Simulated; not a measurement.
**Decaying states in the gap of MgF2**

How good a tunnel barrier is MgF2, and along which direction does it leak most?

Program: an electronic-structure code. Level of theory: PBE DFT, plane waves, PAW files, in the first sound run; inputs show where later runs differ. Results are calculated unless marked as measured.

Most raw output is cut from this account.

### 1. The structure

Symmetry: Imma, No. 74, orthorhombic system. The conventional cell has a = 3.916 Å, b = 6.597 Å, c = 8.576 Å, α = 90.00°, β = 90.00°, γ = 90.00°. Mg has 5 F at 1.88 to 2.03 Å nearest. Nearest to F lie 3 Mg at 2.01 to 2.03 Å. F has 2 Mg at 1.88 Å nearest. Farther neighbours and most contacts between anions are not listed.

### 2. Band edges

The energy window and the wavevectors of the next steps follow from the band edges, so these are searched first, off the mesh as well.

input.yaml

```yaml
crystal:
  lattice:
    - [-1.958106, 3.298708, 4.288165]
    - [1.958106, -3.298708, 4.288165]
    - [1.958106, 3.298708, -4.288165]
  atoms:
    - { symbol: Mg, position: [0.854508, 0.604508, 0.25] }
    - { symbol: Mg, position: [0.145492, 0.395492, 0.75] }
    - { symbol: F, position: [0.09088, 0.84088, 0.25] }
    - { symbol: F, position: [0.5, 0.5, 0.0] }
    - { symbol: F, position: [0.90912, 0.15912, 0.75] }
    - { symbol: F, position: [0.0, 0.5, 0.5] }
kpoints:
  mp_grid: { grid: [7, 7, 7] }
  band_path: { path: [VBM, CBM], npoints: 30 }
scf:
  occupations: { method: fixed }
hamiltonian:
  xc: pbe
output:
  eigenvalues: true
```

Command:

```
$ dft run input.yaml --threads 2 --pin off --max-ram 4096MiB --backend cpu --events-out ev --progress --plain --runs-dir out
```

Run time: 14 s. Hardware: 2 threads of Intel Xeon 6975P-C (Granite Rapids), shared host; peak memory 0.47 GiB.

This step gave:

* free energy: -7090.5289 eV
* Fermi energy: -2.192 eV
* gap on the k-mesh: 6.387 eV
* gap on path: 6.385 eV, by band count; negative where bands overlap
* direct gap on path: 6.484 eV
* edge places on path: 0, 0.6353 1/A along the path

Electronic bands along the path, in eV, zero at the Fermi level (highest filled level under fixed occupations); v1 is the highest filled band, c1 the lowest empty one:

```csv
point,v4,v3,v2,v1,c1
VBM,-0.66,-0.37,-0.33,0.00,8.30
halfway,-0.68,-0.32,-0.27,-0.10,6.92
CBM,-0.59,-0.34,-0.25,-0.10,6.39
```

The searched edges give 6.38 eV, against 6.39 eV on the mesh.

### 3. Complex bands

This step: PBE DFT, plane waves, PAW files; complex bands by layer matching along the plane's normal.

The same crystal is laid in a cell whose first two vectors span the (001) plane (indices of the standard conventional cell, whose axes can be ordered otherwise than in the bulk input). At fixed energy and wavevector in the plane the solver finds all kz, real and complex. A few wavevectors are listed, (0, 0), (0.3958, 0) and (0.5, 0) in units of the plane's reciprocal vectors; the slowest state needn't be among them.

input.yaml

```yaml
crystal:
  lattice:
    - [3.916212, 0.0, 0.0]
    - [0.0, 6.597416, 0.0]
    - [1.958106, 3.298708, 4.288165]
  atoms:
    - { symbol: Mg, position: [0.395492, 0.145492, 0.209016] }
    - { symbol: Mg, position: [0.604508, 0.854508, 0.790984] }
    - { symbol: F, position: [0.15912, 0.90912, 0.68176] }
    - { symbol: F, position: [0.5, 0.5, 0.0] }
    - { symbol: F, position: [0.84088, 0.09088, 0.31824] }
    - { symbol: F, position: [0.5, 0.0, 0.0] }
kpoints:
  mp_grid: { grid: [6, 6, 6] }
scf:
  occupations: { method: fixed }
hamiltonian:
  xc: pbe
output:
  eigenvalues: true
  transmission:
    leads: [[0, 0]]
    kpoints: [[0.0, 0.0], [0.3958, 0.0], [0.5, 0.0]]
    e_range: [-1.0, 7.38]
    de: 0.21
```

It took 69 s on 2 threads; peak memory 0.64 GiB.

This step gave:

```yaml
free_energy: -7090.5286 eV
fermi_energy: -2.195 eV
gap_on_the_k_mesh: 6.388 eV
level_to_which_the_leads_are_filled: 3.194 eV from the Fermi level
decay_constant_at_the_filling_level_zone_centre: 0.6239 Å⁻¹
decay_constant_at_the_filling_level_slowest_listed_point: 0.6239 Å⁻¹
```

K parallel (0, 0); values up to 1.5 1/Å, a degenerate pair printed once or twice; energies at which all values exceed this have no row. Table of Im kz of the slowest decaying states by energy, zero at the highest filled level on the SCF mesh:

```csv
energy (eV),decay 1 (Å⁻¹),decay 2 (Å⁻¹),decay 3 (Å⁻¹),decay 4 (Å⁻¹)
-1.00,0.120,0.754,1.20,1.27
-0.58,0.248,0.336,0.616,0.745
-0.16,0.455,0.467,0.673,0.849
0.05,0.421,0.521,0.670,0.835
0.26,0.561,0.623,0.777,0.936
0.68,0.613,0.854,0.917,1.06
1.10,0.643,1.01,1.02,1.14
1.52,0.657,1.10,1.12,1.17
1.94,0.661,1.18,1.18,1.21
2.36,0.656,1.19,1.25,1.25
2.78,0.643,1.20,1.24,1.29
3.20,0.624,1.21,1.23,1.30
3.41,0.612,1.21,1.22,1.30
3.83,0.582,1.21,1.21,1.28
4.25,0.546,1.20,1.22,1.25
4.67,0.500,1.18,1.21,1.23
5.09,0.444,1.15,1.16,1.24
5.51,0.373,1.12,1.12,1.26
5.93,0.275,1.07,1.08,1.30
6.35,0.0805,1.02,1.04,1.33
6.77,0.962,1.00,1.34,1.35
7.19,0.905,0.959,1.31,1.32
```

K parallel (0.3958, 0); values up to 1.5 1/Å, a degenerate pair printed once or twice; energies at which all values exceed this have no row. Table of Im kz of the slowest decaying states by energy, zero at the highest filled level on the SCF mesh:

```csv
energy (eV),decay 1 (Å⁻¹),decay 2 (Å⁻¹),decay 3 (Å⁻¹),decay 4 (Å⁻¹)
-1.00,0.0787,0.153,0.809,0.940
-0.37,0.0621,0.0992,0.607,0.950
0.05,0.352,0.504,0.870,1.06
0.26,0.594,0.722,0.953,1.09
0.68,0.819,1.00,1.12,1.17
1.31,1.02,1.12,1.12,1.35
1.94,1.15,1.16,1.17,1.46
2.57,1.18,1.22,1.24,1.34
3.20,1.02,1.26,1.27,1.27
3.62,0.965,1.20,1.25,1.26
4.25,0.899,1.13,1.21,1.23
4.88,0.834,1.08,1.18,1.20
5.51,0.763,1.02,1.15,1.16
5.93,0.710,0.985,1.12,1.13
6.56,0.619,0.925,1.09,1.09
7.19,0.503,0.860,1.05,1.05
```

K parallel (0.5, 0); values up to 1.5 1/Å, a degenerate pair printed once or twice; energies at which all values exceed this have no row. Table of Im kz of the slowest decaying states by energy, zero at the highest filled level on the SCF mesh:

```csv
energy (eV),decay 1 (Å⁻¹),decay 2 (Å⁻¹),decay 3 (Å⁻¹),decay 4 (Å⁻¹)
-1.00,0.167,0.456,0.908,1.36
-0.58,0.347,0.350,0.750,-
-0.16,0.304,0.434,0.991,-
0.05,0.317,0.668,1.06,-
0.26,0.572,0.783,1.13,-
0.68,0.796,0.915,1.23,-
1.10,0.937,0.994,1.27,-
1.52,1.04,1.06,1.27,1.46
1.94,1.11,1.12,1.26,1.40
2.36,1.18,1.18,1.24,1.34
2.78,1.22,1.23,1.25,1.26
3.20,1.18,1.22,1.24,1.31
3.41,1.15,1.21,1.24,1.34
3.83,1.09,1.19,1.23,1.37
4.25,1.04,1.18,1.22,1.39
4.67,1.00,1.16,1.20,1.40
5.09,0.958,1.15,1.17,1.40
5.51,0.915,1.13,1.15,1.41
5.93,0.869,1.11,1.12,1.41
6.35,0.821,1.09,1.10,1.42
6.77,0.767,1.06,1.07,1.42
7.19,0.708,1.04,1.04,1.43
```

At the listed wavevectors the last open channel is at -0.16 eV and the next at +6.56 eV on the grid. At +3.20 eV, the grid energy nearest the filling level (the middle of the gap on the SCF mesh), the slowest state at the listed wavevectors decays with κ = 0.624 Å⁻¹, its amplitude falling by e over 1.6 Å. Through 1 nm of this crystal that state's transmission falls by exp(−2 × 0.624 Å⁻¹ × 10 Å) = 3.8e-6.

### 4. Decay over the two-dimensional zone

The listed points could miss the slowest state, so one energy near mid-gap is solved on a mesh of 12×8.

input.yaml: that of step 3 with these lines changed.

```diff
@@ -20,6 +20,2 @@
   eigenvalues: true
-  transmission:
-    leads: [[0, 0]]
-    kpoints: [[0.0, 0.0], [0.3958, 0.0], [0.5, 0.0]]
-    e_range: [-1.0, 7.38]
-    de: 0.21
+  transmission: { leads: [[0, 0]], kmesh: [12, 8], e_range: [3.19, 3.2], de: 0.05 }
```

Wall time 47 s (2 threads); peak memory 0.69 GiB; 90 s of CPU time.

This step gave:

| Item | Value |
| --- | --- |
| least decay constant on the mesh | 0.6245 Å⁻¹ |

Slowest decay constant (1/Å; 0 where a channel is open) over k1 and k2. At 3.1900 eV from the Fermi level.

Ten even steps from '0' (0.62) to '9' (1.19):
```
976432223467
975321112357
975310001357
975210001257
975310001357
975321112357
976432223467
987654445678
```
Columns: k1 (b1) from -0.5 to 0.417; rows upwards: k2 (b2) from -0.5 to 0.375.

The least value on the mesh is 0.625 Å⁻¹ at +3.19 eV. At that energy the listed points give about 0.624 Å⁻¹ by interpolation, so the mesh holds no clearly slower state.

### 5. Band edges under strain, k-mesh 6×6×6, strain -0.02

This step: PBE DFT, plane waves, PAW files.

The edges again under strain -0.02, with the ions at fixed fractions.

input.yaml: that of step 4 with these lines changed.

```diff
@@ -2,5 +2,5 @@
   lattice:
-    - [3.916212, 0.0, 0.0]
-    - [0.0, 6.597416, 0.0]
-    - [1.958106, 3.298708, 4.288165]
+    - [3.83788776, 0.0, 0.0]
+    - [0.0, 6.46546768, 0.0]
+    - [1.91894388, 3.23273384, 4.2024017]
   atoms:
@@ -14,2 +14,3 @@
   mp_grid: { grid: [6, 6, 6] }
+  band_path: { path: [VBM, CBM], npoints: 30 }
 scf:
@@ -20,2 +21 @@
   eigenvalues: true
-  transmission: { leads: [[0, 0]], kmesh: [12, 8], e_range: [3.19, 3.2], de: 0.05 }
```

The job ended after 12 s (2 threads; peak memory 0.39 GiB).

This step gave:

```
free energy         : -7090.4330 eV
Fermi energy        : -1.866 eV
gap on the k-mesh   : 6.560 eV
gap on path         : 6.553 eV, by band count; negative where bands overlap
direct gap on path  : 6.652 eV
edge places on path : 0, 0.6480 1/A along the path
```

The electronic bands at the labelled points (eV, zero at the Fermi level (highest filled level under fixed occupations); v1 is the highest filled band, c1 the lowest empty one):

```csv
point,v4,v3,v2,v1,c1
VBM,-0.73,-0.39,-0.37,0.01,8.53
halfway,-0.75,-0.35,-0.30,-0.11,7.11
CBM,-0.62,-0.39,-0.27,-0.09,6.56
```

The searched edges give 6.55 eV, against 6.56 eV on the mesh.

### 6. Complex bands under strain, strain -0.02

This step: PBE DFT, plane waves, PAW files; complex bands by layer matching along the plane's normal.

The complex bands of the strained cell.

input.yaml: that of step 5 with these lines changed.

```diff
@@ -14,3 +14,2 @@
   mp_grid: { grid: [6, 6, 6] }
-  band_path: { path: [VBM, CBM], npoints: 30 }
 scf:
@@ -21 +20,6 @@
   eigenvalues: true
+  transmission:
+    leads: [[0, 0]]
+    kpoints: [[0.0, 0.0], [0.3958, 0.0]]
+    e_range: [-1.0, 7.55]
+    de: 0.21
```

Run time: 38 s. Hardware: 2 threads; peak memory 0.58 GiB.

Numbers from this step:

```
level to which the leads are filled                       : 3.280 eV from the Fermi level
decay constant at the filling level, zone centre          : 0.6336 Å⁻¹
decay constant at the filling level, slowest listed point : 0.6336 Å⁻¹
```

K parallel (0, 0); values up to 1.5 1/Å, a degenerate pair printed once or twice; energies at which all values exceed this have no row. Table of Im kz of the slowest decaying states by energy, zero at the highest filled level on the SCF mesh:

```csv
energy (eV),decay 1 (Å⁻¹),decay 2 (Å⁻¹),decay 3 (Å⁻¹),decay 4 (Å⁻¹)
-1.00,0.0890,0.119,0.706,1.19
-0.37,0.132,0.153,0.393,0.418
0.05,0.400,0.523,0.681,0.825
0.26,0.563,0.600,0.782,0.925
0.89,0.633,0.913,0.972,1.10
1.31,0.655,1.04,1.06,1.17
1.94,0.666,1.18,1.19,1.19
2.57,0.658,1.20,1.25,1.27
3.20,0.634,1.21,1.24,1.29
3.83,0.595,1.21,1.23,1.29
4.46,0.542,1.21,1.22,1.25
5.09,0.468,1.18,1.19,1.23
5.51,0.404,1.15,1.16,1.24
6.14,0.263,1.07,1.10,1.28
6.77,0.997,1.04,1.33,1.36
7.40,0.915,0.980,1.32,1.33
```

K parallel (0.3958, 0); values up to 1.5 1/Å, a degenerate pair printed once or twice; energies at which all values exceed this have no row. The Im kz of the slowest decaying states by energy, zero at the highest filled level on the SCF mesh:

```csv
energy (eV),decay 1 (Å⁻¹),decay 2 (Å⁻¹),decay 3 (Å⁻¹),decay 4 (Å⁻¹)
-1.00,0.175,0.716,0.729,1.05
-0.58,0.253,0.309,0.362,0.861
-0.37,0.206,0.599,0.959,1.43
0.05,0.343,0.485,0.867,1.05
0.26,0.582,0.691,0.959,1.08
0.68,0.804,1.02,1.11,1.17
1.10,0.947,1.10,1.11,1.28
1.31,1.00,1.11,1.13,1.34
1.73,1.10,1.13,1.17,1.44
1.94,1.14,1.14,1.18,1.47
2.36,1.17,1.21,1.21,1.48
2.78,1.24,1.25,1.26,1.31
2.99,1.11,1.26,1.26,1.36
3.41,1.03,1.27,1.27,1.28
3.62,0.999,1.24,1.27,1.28
4.04,0.950,1.19,1.25,1.25
4.46,0.906,1.14,1.22,1.23
4.67,0.884,1.12,1.21,1.22
5.09,0.840,1.09,1.19,1.20
5.30,0.817,1.07,1.18,1.19
5.72,0.768,1.04,1.15,1.16
6.14,0.716,0.999,1.13,1.14
6.35,0.687,0.980,1.12,1.12
6.77,0.625,0.940,1.09,1.10
6.98,0.590,0.920,1.08,1.08
7.40,0.510,0.876,1.05,1.06
```

At the listed wavevectors the last open channel is at -0.16 eV and the next at +6.56 eV on the grid. At +3.20 eV, the grid energy nearest the filling level (the middle of the gap on the SCF mesh), the slowest state at the listed wavevectors decays with κ = 0.634 Å⁻¹, its amplitude falling by e over 1.6 Å; the first such run, plane (001), gave 0.624 Å⁻¹ over as many of its listed wavevectors.

### 7. Band edges under strain, k-mesh 6×6×6, strain 0.02

This step: PBE DFT, plane waves, PAW files.

The edges again under strain +0.02, with the ions at fixed fractions.

input.yaml: that of step 6 with these lines changed.

```diff
@@ -2,5 +2,5 @@
   lattice:
-    - [3.83788776, 0.0, 0.0]
-    - [0.0, 6.46546768, 0.0]
-    - [1.91894388, 3.23273384, 4.2024017]
+    - [3.99453624, 0.0, 0.0]
+    - [0.0, 6.72936432, 0.0]
+    - [1.99726812, 3.36468216, 4.3739283]
   atoms:
@@ -14,2 +14,3 @@
   mp_grid: { grid: [6, 6, 6] }
+  band_path: { path: [VBM, CBM], npoints: 30 }
 scf:
@@ -20,6 +21 @@
   eigenvalues: true
-  transmission:
-    leads: [[0, 0]]
-    kpoints: [[0.0, 0.0], [0.3958, 0.0]]
-    e_range: [-1.0, 7.55]
-    de: 0.21
```

Elapsed: 14 s, on 2 threads; peak memory 0.45 GiB; 25 s of CPU time.

This step gave:

* free energy: -7090.4827 eV
* Fermi energy: -2.492 eV
* gap on the k-mesh: 6.206 eV
* gap on path: 6.202 eV, by band count; negative where bands overlap
* direct gap on path: 6.299 eV
* edge places on path: 0, 0.6226 1/A along the path

Electronic bands along the path, in eV, zero at the Fermi level (highest filled level under fixed occupations); v1 is the highest filled band, c1 the lowest empty one:

```csv
point,v4,v3,v2,v1,c1
VBM,-0.59,-0.34,-0.29,0.00,8.06
halfway,-0.61,-0.29,-0.24,-0.09,6.73
CBM,-0.56,-0.29,-0.22,-0.09,6.21
```

The searched edges give 6.20 eV, against 6.21 eV on the mesh.

### 8. Complex bands under strain, strain 0.02

This step: PBE DFT, plane waves, PAW files; complex bands by layer matching along the plane's normal.

input.yaml: that of step 7 with these lines changed.

```diff
@@ -14,3 +14,2 @@
   mp_grid: { grid: [6, 6, 6] }
-  band_path: { path: [VBM, CBM], npoints: 30 }
 scf:
@@ -21 +20,6 @@
   eigenvalues: true
+  transmission:
+    leads: [[0, 0]]
+    kpoints: [[0.0, 0.0], [0.3958, 0.0]]
+    e_range: [-1.0, 7.2]
+    de: 0.21
```

Run time: 46 s. Hardware: 2 threads; peak memory 0.66 GiB.

This step gave:

| Property | Result |
| --- | --- |
| level to which the leads are filled | 3.103 eV from the Fermi level |
| decay constant at the filling level, zone centre | 0.6129 Å⁻¹ |
| decay constant at the filling level, slowest listed point | 0.6129 Å⁻¹ |

K parallel (0, 0); values up to 1.5 1/Å, a degenerate pair printed once or twice; energies at which all values exceed this have no row. Im kz of the slowest decaying states against energy, zero at the highest filled level on the SCF mesh:

```csv
energy (eV),decay 1 (Å⁻¹),decay 2 (Å⁻¹),decay 3 (Å⁻¹),decay 4 (Å⁻¹)
-1.00,0.140,0.783,1.21,1.29
-0.58,0.173,0.187,0.373,0.563
-0.37,0.289,0.382,0.469,0.748
0.05,0.438,0.520,0.661,0.843
0.26,0.559,0.644,0.774,0.945
0.68,0.611,0.877,0.916,1.07
0.89,0.628,0.959,0.971,1.12
1.31,0.648,1.06,1.09,1.15
1.52,0.653,1.10,1.14,1.16
1.94,0.655,1.18,1.18,1.23
2.36,0.649,1.19,1.24,1.25
2.57,0.642,1.19,1.23,1.28
2.99,0.624,1.20,1.22,1.29
3.20,0.613,1.20,1.22,1.29
3.62,0.585,1.20,1.21,1.28
3.83,0.568,1.19,1.21,1.27
4.25,0.528,1.17,1.22,1.23
4.67,0.478,1.15,1.18,1.24
4.88,0.449,1.14,1.16,1.25
5.30,0.379,1.10,1.11,1.28
5.51,0.335,1.08,1.09,1.29
5.93,0.215,1.03,1.04,1.33
6.14,0.106,1.01,1.02,1.35
6.56,0.954,0.983,1.33,1.34
6.77,0.926,0.962,1.32,1.33
7.19,0.867,0.919,1.29,1.31
```

K parallel (0.3958, 0); values up to 1.5 1/Å, a degenerate pair printed once or twice; energies at which all values exceed this have no row. Table of Im kz of the slowest decaying states by energy, zero at the highest filled level on the SCF mesh:

```csv
energy (eV),decay 1 (Å⁻¹),decay 2 (Å⁻¹),decay 3 (Å⁻¹),decay 4 (Å⁻¹)
-1.00,0.115,0.227,0.865,0.929
-0.58,0.239,0.354,0.373,0.672
-0.16,0.238,0.346,0.761,1.02
0.05,0.361,0.523,0.871,1.08
0.26,0.606,0.762,0.930,1.10
0.68,0.834,0.986,1.13,1.17
1.10,0.980,1.07,1.13,1.30
1.52,1.09,1.13,1.13,1.41
1.94,1.16,1.17,1.17,1.45
2.36,1.16,1.20,1.23,1.33
2.78,1.04,1.23,1.26,1.32
3.20,0.983,1.23,1.24,1.26
3.41,0.959,1.19,1.23,1.25
3.83,0.915,1.14,1.21,1.24
4.25,0.872,1.10,1.19,1.22
4.67,0.828,1.07,1.17,1.19
5.09,0.782,1.03,1.15,1.17
5.51,0.732,0.992,1.13,1.14
5.93,0.676,0.953,1.11,1.11
6.35,0.613,0.913,1.08,1.09
6.77,0.539,0.869,1.06,1.06
7.19,0.448,0.821,1.03,1.03
```

At the listed wavevectors the last open channel is at -0.16 eV and the next at +6.35 eV on the grid. At +3.20 eV, the grid energy nearest the filling level (the middle of the gap on the SCF mesh), the slowest state at the listed wavevectors decays with κ = 0.613 Å⁻¹, its amplitude falling by e over 1.6 Å; the first such run, plane (001), gave 0.624 Å⁻¹ over as many of its listed wavevectors.

### 9. The same cell, other settings

This step: PBE DFT, plane waves, PAW files; complex bands by layer matching along the plane's normal; changed: kpoints.mp_grid.grid = [3, 3, 3], scf.lower_state_search = "standard", kpoints.mp_grid.shift = [0.5, 0.5, 0.5].

This run repeats an earlier one, its twin (the complex run, plane (001)), with three settings changed (kpoints.mp_grid.grid, kpoints.mp_grid.shift, scf.lower_state_search; files written aside). It is meant to test whether the SCF mesh is converged and how the run responds. Where the input is shown as a difference, that is against the step before, not the twin.

input.yaml

```yaml
crystal:
  lattice:
    - [3.916212, 0.0, 0.0]
    - [0.0, 6.597416, 0.0]
    - [1.958106, 3.298708, 4.288165]
  atoms:
    - { symbol: Mg, position: [0.395492, 0.145492, 0.209016] }
    - { symbol: Mg, position: [0.604508, 0.854508, 0.790984] }
    - { symbol: F, position: [0.15912, 0.90912, 0.68176] }
    - { symbol: F, position: [0.5, 0.5, 0.0] }
    - { symbol: F, position: [0.84088, 0.09088, 0.31824] }
    - { symbol: F, position: [0.5, 0.0, 0.0] }
kpoints:
  mp_grid: { grid: [3, 3, 3], shift: [0.5, 0.5, 0.5] }
scf:
  occupations: { method: fixed }
  lower_state_search: standard
hamiltonian:
  xc: pbe
output:
  eigenvalues: true
  transmission:
    leads: [[0, 0]]
    kpoints: [[0.0, 0.0], [0.3958, 0.0], [0.5, 0.0]]
    e_range: [-1.0, 7.38]
    de: 0.21
```

Wall time 56 s (2 threads); peak memory 0.62 GiB.

Residual by cycle:

cycle, log10 residual and a bar from the least value:
```
        1       -3.3 ##############################
        2       -4.0 ##########################
        3       -4.7 #####################
        4       -6.0 ############
        5       -7.2 #####
        6       -7.9
```

The run finished with changed settings (kpoints.mp_grid.grid = [3, 3, 3], scf.lower_state_search = "standard" and kpoints.mp_grid.shift = [0.5, 0.5, 0.5]); it serves as a test.

Side by side:

```csv
quantity,this run,sound run,difference
free energy (eV),-7090.5,-7090.5,-2.9e-4
Fermi energy (eV),-2.2154,-2.1951,-0.0202
gap on the k-mesh (eV),6.9295,6.3883,0.541
level to which the leads are filled (eV from the Fermi level),3.4647,3.1941,0.271
"decay constant at the filling level, zone centre (Å⁻¹)",0.61301,0.62392,-0.0109
"decay constant at the filling level, slowest listed point (Å⁻¹)",0.613,0.6239,-0.0109
```

One result that differs is the gap on the k-mesh, 6.93 eV against 6.39 eV.

### 10. Results

```yaml
band_gap: 6.38 eV
least_decay_constant_at_mid_gap_normal_to_001: 0.624 Å⁻¹
least_decay_constant_on_a_mesh_normal_to_001: 0.625 Å⁻¹
least_decay_constant_strain_minus_0p02: 0.634 Å⁻¹
least_decay_constant_strain_plus_0p02: 0.613 Å⁻¹
```

In words: With PBE, the slowest decay at the wavevectors tried is κ = 0.624 Å⁻¹, normal to (001). Through such a film the transmission near mid-gap falls as exp(−2κd), a factor of ten every 1.8 Å. A free electron under a barrier of half the gap would need a mass of 0.46 mₑ to decay at this rate. A semilocal functional narrows gaps, so real decay constants are likely larger.

[Logs are printed without paths, hosts, clocks, repeated set-up lines and the standing remarks that a program may print on its own settings, such as how far it seeks lower states.]

[Hosts, paths, dates, database ids (printed as entryN), source tags and the programs' standing remarks are cut or masked in the printed files.]
